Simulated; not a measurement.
# Angle-resolved view of trilayer T-CdCl2

Wanted: the bands by layer, the work function or ionisation potential, and valence spectra of trilayer T-CdCl2. Spin–orbit coupling is left out of the bands unless a step names it.

Method: DFT, PBEsol, plane-wave PAW, default files, scalar-relativistic.

## Step 1: Starting point

The cell holds 9 atoms: 6 Cl and 3 Cd. Its edges and angles: a = 3.850 Å, b = 3.850 Å, c = 29.550 Å, α = 90.0°, β = 90.0°, γ = 120.0°. It derives from CdCl2. How the cell was made: sheets cut from a layered crystal; 3 sheets; fields of 0 to 0.4 V/Å follow. Regions: L1, 1 atom (1 Cl); L2, 1 atom (1 Cd); L3, 1 atom (1 Cl); mid, 1 atom (1 Cd); rest, 5 atoms (4 Cl and 1 Cd). Vacuum lies along c.

## Step 2: Relaxing the atoms

The cut or typed positions aren't at rest, and spectra shift with geometry, so the relaxation comes first. A dispersion term is on, which sets the spacing of the sheets.

input.yaml

```yaml
crystal:
  lattice:
    - [3.85, 0.0, 0.0]
    - [-1.925, 3.334197805, 0.0]
    - [0.0, 0.0, 29.55]
  atoms:
    - { symbol: Cl, position: [0.666666667, 0.333333333, 0.746192893] }
    - { symbol: Cd, position: [0.0, 0.0, 0.696954315] }
    - { symbol: Cl, position: [0.333333333, 0.666666667, 0.647715736] }
    - { symbol: Cl, position: [0.0, 0.0, 0.549238579] }
    - { symbol: Cd, position: [0.333333333, 0.666666667, 0.5] }
    - { symbol: Cl, position: [0.666666667, 0.333333333, 0.450761421] }
    - { symbol: Cl, position: [0.333333333, 0.666666667, 0.352284264] }
    - { symbol: Cd, position: [0.666666667, 0.333333333, 0.303045685] }
    - { symbol: Cl, position: [0.0, 0.0, 0.253807107] }
kpoints:
  mp_grid: { grid: [6, 6, 1] }
scf:
  occupations: { method: fermi_dirac, width: 0.02 }
  n_extra_bands: 9
hamiltonian:
  xc: pbesol
  pseudopotentials: { kind: paw }
  dispersion: d3bj
output:
  forces: true
  write_potential: true
  volumetric_format: []
relax:
  f_tol: 0.03
  max_steps: 45
```

Run with:

```sh
$ dft run input.yaml --threads 4 --pin off --max-ram 11264MiB --backend cpu --events-out ev --progress --plain --runs-dir out
```

Numbers of over 12 decimals in the logs are rounded to 6 here.

Output:

```text
scf.n_extra_bands = 9 over 51 filled bands (N_el = 102.0): the run solves 60 bands
Engine: dft, aarch64-unknown-linux-gnu
Pseudopotentials: kind: paw
Pseudopotential: Cl, paw, valence charge 7, recommended cutoff 420 eV (normal), Cl.paw
Pseudopotential: Cd, paw, valence charge 20, recommended cutoff 420 eV (normal), Cd.paw
Functional definition: PBEsol
  exchange = pbesol_x
  correlation = pbesol_c
Crystal: 9 atoms, lattice volume = 379.323 Å³
Basis set: ecut = 420 eV, 7407 PW (Γ), exchange–correlation on 54×54×400 points (8 copies of the dense FFT grid, shifted against one another)
Bands: 60, of which v1, the nominal top of the filled ones, is band 51 counted from 1 (50 counted from 0)
Symmetry: 12 space group operations
Space group: P-3m1 (ITA 164), of the structure as read, at distance tolerance 7.2e-5 Å
k-points: 7 of 36
Non-local potential: Cl, projectors of the file, l = 0: 2, l = 1: 2, l = 2: 2
Non-local potential: Cd, projectors of the file, l = 0: 3, l = 1: 2, l = 2: 2, l = 3: 1
PAW form: soft (Blöchl's): semilocal exchange-correlation on the pseudo side does not see the compensation charge
PAW frozen core: Cl, regenerated for the run's functional, and the local potential with it (the file was generated under x = pbe(κ = 0.804, μ = 0.219515), c = pbe(β = 0.066725))
PAW frozen core: Cd, regenerated for the run's functional, and the local potential with it (the file was generated under x = pbe(κ = 0.804, μ = 0.219515), c = pbe(β = 0.066725))
PAW one-centre angular grid: Cl, 110 points (default); XC on 64 Gauss nodes
PAW one-centre angular grid: Cd, 590 points (default); XC on 64 Gauss nodes
Initial density: superposition of atomic densities (neutral atoms: chi_scale 0, normalization atom), corrected by the library's trained network
Initial wavefunctions: pseudopotential atomic-orbital guess
Functional: x = pbesol(κ = 0.804, μ = 0.123457), c = pbesol(β = 0.046)
SCF iter   1: F=—  HF=-30928.340963 eV  |F-HF|=—  |Δ(HF+E_count)|=         —  Δρ=3.93e-3  dr2=7.95e-2  ethr=1.77e-3  ⟨swp⟩=14.7  Hψ=2229  notcnv=0  defer=1
preconditioner: auto → Resta (q_TF=auto, 2.192 Å⁻¹)  ε∞=3.0  [insulator: Δε(μ)=3.441 eV  Ē_g=11.841 eV  σ=0.020 eV  W_gap=1.00  n_scr=86 (ndim 8)  ℏωp=16.8 eV  f_vac=0.439  D(μ)=0.00/eV (n_scr^D=0)  ε∞_Penn≈3.0  vacuum switching on, ρ_ref=1.0e-2 e/Å³]
SCF iter   2: F=—  HF=-30928.318302 eV  |F-HF|=—  |Δ(HF+E_count)|=   2.27e-2  Δρ=1.33e-3  dr2=8.40e-3  ethr=7.79e-5  ⟨swp⟩=3.0  Hψ=776  notcnv=0  defer=21
SCF iter   3: F=—  HF=-30928.316464 eV  |F-HF|=—  |Δ(HF+E_count)|=   1.84e-3  Δρ=3.63e-4  dr2=3.71e-4  ethr=8.24e-6  ⟨swp⟩=2.0  Hψ=591  notcnv=0  defer=21
SCF iter   4: F=—  HF=-30928.316571 eV  |F-HF|=—  |Δ(HF+E_count)|=   1.07e-4  Δρ=1.15e-4  dr2=7.71e-5  ethr=3.64e-7  ⟨swp⟩=2.1  Hψ=609  notcnv=0  defer=21
iter 5 did not close the SCF: its close was put off for the readings that it lacked (scf_convergence_deferred on its scf_iter line)
SCF iter   5: F=-30928.316568 eV  HF=-30928.316565 eV  |F-HF|=3.32e-6  |Δ(HF+E_count)|=   6.86e-6  Δρ=2.72e-5  dr2=3.80e-6  ethr=7.56e-8  ⟨swp⟩=2.0  Hψ=617  notcnv=0  defer=21
SCF iter   6: F=-30928.316569 eV  HF=-30928.316569 eV  |F-HF|=6.49e-8  |Δ(HF+E_count)|=   4.14e-6  Δρ=8.48e-6  dr2=4.10e-7  ethr=3.73e-9  ⟨swp⟩=8.7  Hψ=3230  notcnv=0
SCF 1 converged in 6 iterations: F = -30928.316569 eV  dr2 = 4.10e-7
  greatest PAW one-centre occupation: 1.000 electrons in one spin orbital (limit 2), on the Cd atom at site 4 (counted from 0), in its partial waves of l = 0
relax step   1: F+E_penalty+E_count = -30928.31656863 eV  Δ(F+E_penalty+E_count) = +0.000e0 eV  max|allowed force component| = 3.102e-1 eV/Å  Δτ_max = 0.0000 Å  (6 SCF iters, dr2 threshold 2.25e-5 eV, accepted)
Initial density: handed on by an earlier stage of this run
Initial wavefunctions: those handed on with the density
iter 1 solved again at ethr=5.83e-5 eV; its pass at ethr=3.10e-3 eV (dr2=5.95e-2 eV) is discarded
SCF iter   1: F=—  HF=-30928.352917 eV  |F-HF|=—  |Δ(HF+E_count)|=         —  Δρ=4.07e-3  dr2=6.39e-2  ethr=5.83e-5  ⟨swp⟩=2.3  Hψ=1715  notcnv=0  defer=19
preconditioner: auto → Resta (q_TF=auto, 2.192 Å⁻¹)  ε∞=2.9  [insulator: Δε(μ)=3.694 eV  Ē_g=12.139 eV  σ=0.020 eV  W_gap=1.00  n_scr=86 (ndim 8)  ℏωp=16.8 eV  f_vac=0.452  D(μ)=0.00/eV (n_scr^D=0)  ε∞_Penn≈2.9  vacuum switching on, ρ_ref=1.1e-2 e/Å³]
SCF iter   2: F=—  HF=-30928.340613 eV  |F-HF|=—  |Δ(HF+E_count)|=   1.23e-2  Δρ=2.21e-3  dr2=1.52e-2  ethr=5.83e-5  ⟨swp⟩=2.1  Hψ=548  notcnv=0  defer=19
SCF iter   3: F=—  HF=-30928.338348 eV  |F-HF|=—  |Δ(HF+E_count)|=   2.27e-3  Δρ=3.50e-4  dr2=3.94e-4  ethr=1.49e-5  ⟨swp⟩=2.3  Hψ=640  notcnv=0  defer=19
SCF iter   4: F=—  HF=-30928.338400 eV  |F-HF|=—  |Δ(HF+E_count)|=   5.20e-5  Δρ=1.06e-4  dr2=3.11e-5  ethr=3.86e-7  ⟨swp⟩=2.0  Hψ=637  notcnv=0  defer=19
SCF iter   5: F=-30928.338411 eV  HF=-30928.338411 eV  |F-HF|=8.36e-7  |Δ(HF+E_count)|=   1.17e-5  Δρ=4.07e-5  dr2=4.80e-6  ethr=5.90e-9  ⟨swp⟩=11.0  Hψ=3884  notcnv=0
SCF 2 converged in 5 iterations: F = -30928.338411 eV  dr2 = 4.80e-6
relax step   2: F+E_penalty+E_count = -30928.33841052 eV  Δ(F+E_penalty+E_count) = -2.184e-2 eV  max|allowed force component| = 2.952e-1 eV/Å  Δτ_max = 0.1921 Å  (5 SCF iters, dr2 threshold 6.02e-6 eV, accepted)
SCF iter   1: F=—  HF=-30928.384578 eV  |F-HF|=—  |Δ(HF+E_count)|=         —  Δρ=4.43e-3  dr2=5.06e-2  ethr=6.92e-4  ⟨swp⟩=6.0  Hψ=1299  notcnv=0  defer=8
preconditioner: auto → Resta (q_TF=auto, 2.192 Å⁻¹)  ε∞=3.0  [insulator: Δε(μ)=3.553 eV  Ē_g=12.031 eV  σ=0.020 eV  W_gap=1.00  n_scr=86 (ndim 8)  ℏωp=16.8 eV  f_vac=0.454  D(μ)=0.00/eV (n_scr^D=0)  ε∞_Penn≈3.0  vacuum switching on, ρ_ref=1.0e-2 e/Å³]
SCF iter   2: F=—  HF=-30928.379794 eV  |F-HF|=—  |Δ(HF+E_count)|=   4.78e-3  Δρ=2.45e-3  dr2=1.49e-2  ethr=4.96e-5  ⟨swp⟩=2.1  Hψ=653  notcnv=0  defer=18
SCF iter   3: F=—  HF=-30928.379830 eV  |F-HF|=—  |Δ(HF+E_count)|=   3.57e-5  Δρ=4.74e-4  dr2=1.33e-3  ethr=1.46e-5  ⟨swp⟩=2.0  Hψ=667  notcnv=0  defer=18
SCF iter   4: F=—  HF=-30928.379589 eV  |F-HF|=—  |Δ(HF+E_count)|=   2.41e-4  Δρ=1.29e-4  dr2=4.50e-5  ethr=1.31e-6  ⟨swp⟩=2.0  Hψ=566  notcnv=0  defer=18
SCF iter   5: F=—  HF=-30928.379606 eV  |F-HF|=—  |Δ(HF+E_count)|=   1.70e-5  Δρ=4.23e-5  dr2=9.37e-6  ethr=5.34e-9  ⟨swp⟩=11.9  Hψ=3927  notcnv=0
SCF iter   6: F=-30928.379607 eV  HF=-30928.379607 eV  |F-HF|=7.48e-8  |Δ(HF+E_count)|=   7.14e-7  Δρ=1.27e-5  dr2=7.87e-7  ethr=5.34e-9  ⟨swp⟩=10.7  Hψ=3208  notcnv=0
SCF 3 converged in 6 iterations: F = -30928.379607 eV  dr2 = 7.87e-7
relax step   3: F+E_penalty+E_count = -30928.37960651 eV  Δ(F+E_penalty+E_count) = -4.120e-2 eV  max|allowed force component| = 2.280e-2 eV/Å  Δτ_max = 0.1768 Å  (6 SCF iters, dr2 threshold 5.45e-6 eV, accepted)
iter 1 solved again at ethr=7.71e-10 eV; its pass at ethr=3.10e-3 eV (dr2=7.86e-7 eV) is discarded
SCF iter   1: F=—  HF=-30928.379609 eV  |F-HF|=—  |Δ(HF+E_count)|=         —  Δρ=1.27e-5  dr2=7.87e-7  ethr=7.71e-10  ⟨swp⟩=1.0  Hψ=1036  notcnv=0  defer=18
preconditioner: auto → Resta (q_TF=auto, 2.192 Å⁻¹)  ε∞=3.0  [insulator: Δε(μ)=3.553 eV  Ē_g=12.033 eV  σ=0.020 eV  W_gap=1.00  n_scr=86 (ndim 8)  ℏωp=16.8 eV  f_vac=0.454  D(μ)=0.00/eV (n_scr^D=0)  ε∞_Penn≈3.0  vacuum switching on, ρ_ref=1.1e-2 e/Å³]
SCF iter   2: F=—  HF=-30928.379607 eV  |F-HF|=—  |Δ(HF+E_count)|=   2.26e-6  Δρ=5.83e-6  dr2=1.46e-7  ethr=7.71e-10  ⟨swp⟩=2.0  Hψ=522  notcnv=0  defer=18
SCF iter   3: F=-30928.379607 eV  HF=-30928.379607 eV  |F-HF|=2.31e-8  |Δ(HF+E_count)|=   1.27e-7  Δρ=2.22e-6  dr2=2.57e-8  ethr=9.80e-11  ⟨swp⟩=9.0  Hψ=2670  notcnv=0
SCF 4 converged in 3 iterations: F = -30928.379607 eV  dr2 = 2.57e-8
relax step   4: F+E_penalty+E_count = -30928.37960681 eV  Δ(F+E_penalty+E_count) = -3.059e-7 eV  max|allowed force component| = 2.273e-2 eV/Å  Δτ_max = 0.0000 Å  (3 SCF iters, accepted)
NSCF: frozen V_eff on 7 k-points
the band table was solved once a step of the walk had ended and its energy, with any forces and stress, was formed, with the checks that follow a solve (2112 applications of the Hamiltonian). They found nothing against the state; the energy, forces and stress were not computed again (output.eigenvalues in the input reference)
SCF converged after 3 iterations
Free energy (F): -30928.379607 eV
Harris-Foulkes:  -30928.379607 eV  (|F-HF|=2.31e-8)
Internal energy: -30928.379607 eV  (E = F + TS)
E sigma→0 (E₀):  -30928.379607 eV
Fermi energy:    0.857898 eV
--- Per-component energies (eV) ---
  E_band       = -2195.462058
  E_kinetic    = 2477.789971
  E_local      = -88802.854138  (includes V_loc(G=0)·N_el)
  E_nonlocal   = 289.748583
  E_hartree    = 43418.558080
  E_xc         = -1158.421635
  E_vxc        = -1386.318459  (∫ρ·V_xc dr)
  E_paw        = -15897.551504  (= ΣΔE_a)
  E_vpaw       = -1610.942367  (= ΣTr[D̂ρ^β])
  E_aug_tail   = 0.000598  (compensation charges beyond the density's cutoff)
  E_ewald      = 28744.471147
  E_disp       = -1.617182  (pairwise vdW)
  E_core_change = 1.496472  (= ΣΔE_core)
  E_smearing   = -0.000000  (= −TS)
  E_closure    = 0.000000  (closes the sum)
  Σ components = -30928.379607   (vs F -30928.379607, Δ=0.00e0)
--- Forces (eV/Å), atoms counted from 1 ---
  atom   1  Cl     0.00000000    -0.00000000     0.02273367
  atom   2  Cd    -0.00000000     0.00000000    -0.01670420
  atom   3  Cl     0.00000000     0.00000000    -0.00724173
  atom   4  Cl     0.00000000    -0.00000000    -0.01090892
  atom   5  Cd     0.00000000     0.00000000     0.00000000
  atom   6  Cl    -0.00000000     0.00000000     0.01090892
  atom   7  Cl    -0.00000000    -0.00000000     0.00724173
  atom   8  Cd     0.00000000     0.00000000     0.01670420
  atom   9  Cl     0.00000000     0.00000000    -0.02273367
  max |Σ_I F_I| component: 2.78e-17 eV/Å
--- Band table (eV; the first three rows and the last of 7) ---
  k-point 0: bands = [... 47 lower, -1.0776, -1.0776, -1.0364, -1.0364, 2.6101, 3.0215, 3.5060, 4.9791, ... 5 higher]
  k-point 1: bands = [... 47 lower, -1.1920, -1.0968, -1.0602, -1.0338, 3.3923, 3.6142, 3.8668, 5.7082, ... 5 higher]
  k-point 2: bands = [... 47 lower, -1.2383, -1.1101, -1.0137, -0.9763, 3.8341, 3.9682, 4.0872, 5.7120, ... 5 higher]
  k-point 6: bands = [... 47 lower, -1.3438, -1.2836, -1.2131, -1.2131, 4.4210, 4.4249, 4.4249, 7.2732, ... 5 higher]
--- Relaxed structure (4 steps of the walk, 4 accepted, 0 SCFs on fresh bases) ---
  F+E_penalty+E_count = -30928.37960681 eV   max|allowed force component| = 2.273e-2 eV/Å
  atoms:
    - { symbol: Cl, position: [0.666667, 0.333333, 0.736082] }
    - { symbol: Cd, position: [-8.20260371037873e-18, 0, 0.688618] }
    - { symbol: Cl, position: [0.333333, 0.666667, 0.641486] }
    - { symbol: Cl, position: [-2.0018680400490568e-18, 0, 0.547204] }
    - { symbol: Cd, position: [0.333333, 0.666667, 0.5] }
    - { symbol: Cl, position: [0.666667, 0.333333, 0.452796] }
    - { symbol: Cl, position: [0.333333, 0.666667, 0.358514] }
    - { symbol: Cd, position: [0.666667, 0.333333, 0.311382] }
    - { symbol: Cl, position: [9.948487809270506e-18, 0, 0.263918] }
```

Wall time 7.2 s (4 threads of Arm Neoverse V2, shared host); peak memory 0.84 GiB.

The steps of the relaxation:

```
step  energy less that of the first step (eV)  largest force component (eV/Å)
   1                                   0.0000                          0.3102
   2                                  -0.0218                          0.2952
   3                                  -0.0630                          0.0228
   4                                  -0.0630                          0.0227
```

Forces are held to the 12 operations that the run works with; a distortion that breaks them can't arise in this run.

The atoms that moved most (Å):

```
atom     dx     dy      dz  length
 Cl9  0.000  0.000   0.299   0.299
 Cl1  0.000  0.000  -0.299   0.299
 Cd2  0.000  0.000  -0.246   0.246
 Cd8  0.000  0.000   0.246   0.246
 Cl3  0.000  0.000  -0.184   0.184
 Cl7  0.000  0.000   0.184   0.184
 Cl6  0.000  0.000   0.060   0.060
 Cl4  0.000  0.000  -0.060   0.060
```

The relaxed structure:

```cif
data_structure
_symmetry_space_group_name_H-M 'P 1'
_symmetry_Int_Tables_number 1
_cell_length_a 3.8500
_cell_length_b 3.8500
_cell_length_c 29.5500
_cell_angle_alpha 90.000
_cell_angle_beta 90.000
_cell_angle_gamma 120.000
_cell_volume 379.32
loop_
_atom_site_label
_atom_site_type_symbol
_atom_site_fract_x
_atom_site_fract_y
_atom_site_fract_z
_atom_site_occupancy
Cl1 Cl 0.66667 0.33333 0.73608 1
Cd2 Cd 0.00000 0.00000 0.68862 1
Cl3 Cl 0.33333 0.66667 0.64149 1
Cl4 Cl 0.00000 0.00000 0.54720 1
Cd5 Cd 0.33333 0.66667 0.50000 1
Cl6 Cl 0.66667 0.33333 0.45280 1
Cl7 Cl 0.33333 0.66667 0.35851 1
Cd8 Cd 0.66667 0.33333 0.31138 1
Cl9 Cl 0.00000 0.00000 0.26392 1
```

Numbers from this step:

```
free energy                                                         : -30928.3796 eV
Fermi energy                                                        : 0.8579 eV
symmetry operations                                                 : 12
gap on the k-mesh                                                   : 3.553 eV
ionisation potential, upper face                                    : 7.835 eV
upper vacuum level less the lowest empty level (Kohn–Sham affinity) : 4.282 eV
ionisation potential, lower face                                    : 7.835 eV
```

The relaxation ends 7.0 meV an atom lower, with a largest force component of 0.023 eV/Å.

## Step 3: Layer-resolved bands, DOS and potential

The main run: bands along the zone's path, each state's share in the top and middle regions, the DOS and the planar potential.

input.yaml

```yaml
crystal:
  lattice:
    - [3.8500000002, 0.0, 0.0]
    - [-1.9250000001, 3.3341978048, 0.0]
    - [0.0, 0.0, 29.55]
  atoms:
    - { symbol: Cl, position: [0.6666666667, 0.3333333333, 0.7360822048] }
    - { symbol: Cd, position: [0.0, 0.0, 0.6886179758] }
    - { symbol: Cl, position: [0.3333333333, 0.6666666667, 0.6414857309] }
    - { symbol: Cl, position: [0.0, 0.0, 0.5472040725] }
    - { symbol: Cd, position: [0.3333333333, 0.6666666667, 0.5] }
    - { symbol: Cl, position: [0.6666666667, 0.3333333333, 0.4527959275] }
    - { symbol: Cl, position: [0.3333333333, 0.6666666667, 0.3585142691] }
    - { symbol: Cd, position: [0.6666666667, 0.3333333333, 0.3113820242] }
    - { symbol: Cl, position: [0.0, 0.0, 0.2639177952] }
kpoints:
  mp_grid: { grid: [12, 12, 1] }
scf:
  occupations: { method: fermi_dirac, width: 0.02 }
  n_extra_bands: 13
hamiltonian:
  xc: pbesol
  pseudopotentials: { kind: paw }
output:
  forces: true
  write_potential: true
  volumetric_format: []
  dos:
    projected: true
    de: 0.05
    e_range: [-30, 12]
    method: { smearing: { sigma: 0.12, scheme: gaussian } }
  eigenstates:
    kpoints:
      - [0.33333333, 0.33333333, 0.0]
      - [0.31666667, 0.31666667, 0.0]
      - [0.3, 0.3, 0.0]
      - [0.28333333, 0.28333333, 0.0]
      - [0.26666667, 0.26666667, 0.0]
      - [0.25, 0.25, 0.0]
      # [... 40 more points ...]
      - [0.36666667, 0.26666667, 0.0]
      - [0.35, 0.3, 0.0]
    e_range: [-8.0, 6.0]
    unfold:
      supercell_matrix: [[1, 0, 0], [0, 1, 0], [0, 0, 1]]
      layers:
        axis: 3
        edges: [0.128554, 0.334948, 0.428969, 0.571031, 0.665051, 0.871446]
```

Output:

```text
[...]
Crystal: 9 atoms, lattice volume = 379.323 Å³
Basis set: ecut = 420 eV, 7407 PW (Γ), exchange–correlation on 54×54×400 points (8 copies of the dense FFT grid, shifted against one another)
Bands: 64, of which v1, the nominal top of the filled ones, is band 51 counted from 1 (50 counted from 0)
Symmetry: 12 space group operations
[...]
k-points: 19 of 144
[...]
SCF iter   1: F=—  HF=-30926.786890 eV  |F-HF|=—  |Δ(HF+E_count)|=         —  Δρ=3.96e-3  dr2=7.51e-2  ethr=1.77e-3  ⟨swp⟩=12.4  Hψ=6567  notcnv=0  defer=13
[...]
SCF iter   7: F=-30926.762826 eV  HF=-30926.762826 eV  |F-HF|=1.17e-8  |Δ(HF+E_count)|=   1.12e-7  Δρ=1.90e-6  dr2=2.49e-8  ethr=9.80e-11  ⟨swp⟩=30.6  Hψ=9898  notcnv=0
SCF 1 converged in 7 iterations: F = -30926.762826 eV  dr2 = 2.49e-8
[...]
NSCF: frozen V_eff on 48 k-points
SCF converged after 7 iterations
Free energy (F): -30926.762826 eV
[...]
Internal energy: -30926.762826 eV  (E = F + TS)
E sigma→0 (E₀):  -30926.762826 eV
Fermi energy:    0.873997 eV
[...]
--- Forces (eV/Å), atoms counted from 1 ---
  atom   1  Cl    -0.00000000    -0.00000000     0.06052184
  atom   2  Cd     0.00000000     0.00000000     0.03986531
  atom   3  Cl     0.00000000     0.00000000     0.01678872
  atom   4  Cl     0.00000000    -0.00000000    -0.01946982
  atom   5  Cd     0.00000000    -0.00000000     0.00000000
  atom   6  Cl    -0.00000000     0.00000000     0.01946982
  atom   7  Cl     0.00000000    -0.00000000    -0.01678872
  atom   8  Cd    -0.00000000    -0.00000000    -0.03986531
  atom   9  Cl     0.00000000     0.00000000    -0.06052184
  max |Σ_I F_I| component: 3.71e-17 eV/Å
--- Band table (eV; the first three rows and the last of 19) ---
  k-point 0: bands = [... 47 lower, -1.0777, -1.0777, -1.0365, -1.0365, 2.6101, 3.0214, 3.5060, 4.9791, ... 9 higher]
  k-point 1: bands = [... 47 lower, -1.1634, -1.1229, -1.0845, -1.0369, 2.8512, 3.2049, 3.6245, 5.2169, ... 9 higher]
  k-point 2: bands = [... 47 lower, -1.1920, -1.0970, -1.0603, -1.0339, 3.3923, 3.6142, 3.8668, 5.7082, ... 9 higher]
  k-point 18: bands = [... 47 lower, -1.3439, -1.2837, -1.2131, -1.2131, 4.4211, 4.4248, 4.4248, 7.2732, ... 9 higher]
```

It took 19 s on 4 threads; peak memory 1.2 GiB; 74 s of CPU time.

The column dr2 measures how far the density is from self-consistency, as an energy; F and HF (Harris–Foulkes) agree once it is small.

This step gave:

```
free energy                                    : -30926.7628 eV
Fermi energy                                   : 0.8740 eV
zero of energy                                 : valence-band maximum
share of occupied states in no projected shell : 0.0072 of the occupied states in the window
```

A(k,E), total over k along the path and E. Zero: valence-band maximum.

Ten even steps from '0' (0.1 eV⁻¹) to '9' (9.4 eV⁻¹), each cell a mean:
```
333333310000000001121111123333
000001133211111233323333321000
000000001222222210000000000000
000000000011211000000000000000
000000000000000000000000000000
000000000000000000000000000000
000000000000000000000000000000
000000000000000000000000000000
000000000000000000000000000000
000000000000000000000000000000
223333334567776555555555543332
766666788999999976555555556677
112345557898889998644333222111
234444576321112355566666654432
876666531000000012432222235678
555432111222222211123332334455
112233443322222234433344433211
443321100000000000012333333444
000000000000000000000000000000
000000000000000000000000000000
000000000000000000000000000000
334333222222222222234566655443
```
Columns: k along the path (Å⁻¹) from 0 to 2.57; rows upwards: E (eV) from -5.88 to 5.43.

A(k,E), top over k along the path and E. Zero: valence-band maximum.

Ten even steps from '0' (0.02 eV⁻¹) to '9' (1.91 eV⁻¹), each cell a mean:
```
444444320000000001222111123444
000001133211011233333333331000
000000001232223210000000000000
000000000012221000000000000000
000000000000000000000000000000
000000000000000000000000000000
000000000000000000000000000000
000000000000000000000000000000
000000000000000000000000000000
000000000000000000000000000000
223333333457776544444455443322
776666789999999976555555556677
112345557997778998754322222111
234444575311111245566666654432
876666421000000012332222235678
454431111233333221123433334454
112233443322222234443344432211
443321100000000000012333333444
000000000000000000000000000000
000000000000000000000000000000
000000000000000000000111111100
666654333333333333456899998766
```
Columns: k along the path (Å⁻¹) from 0 to 2.57; rows upwards: E (eV) from -5.88 to 5.43.

(Continued in part 2 of 4.)

[Logs are printed without paths, hosts, clocks, repeated set-up lines and the standing remarks that a program may print on its own settings, such as how far it seeks lower states.]

[Hosts, paths, dates, database ids (printed as entryN), source tags and the programs' standing remarks are cut or masked in the printed files.]

[Maps of the electrostatic potential energy from the program leave out the sawtooth potential of an applied field or a dipole correction, so their vacuum need not be flat; work functions include it.]
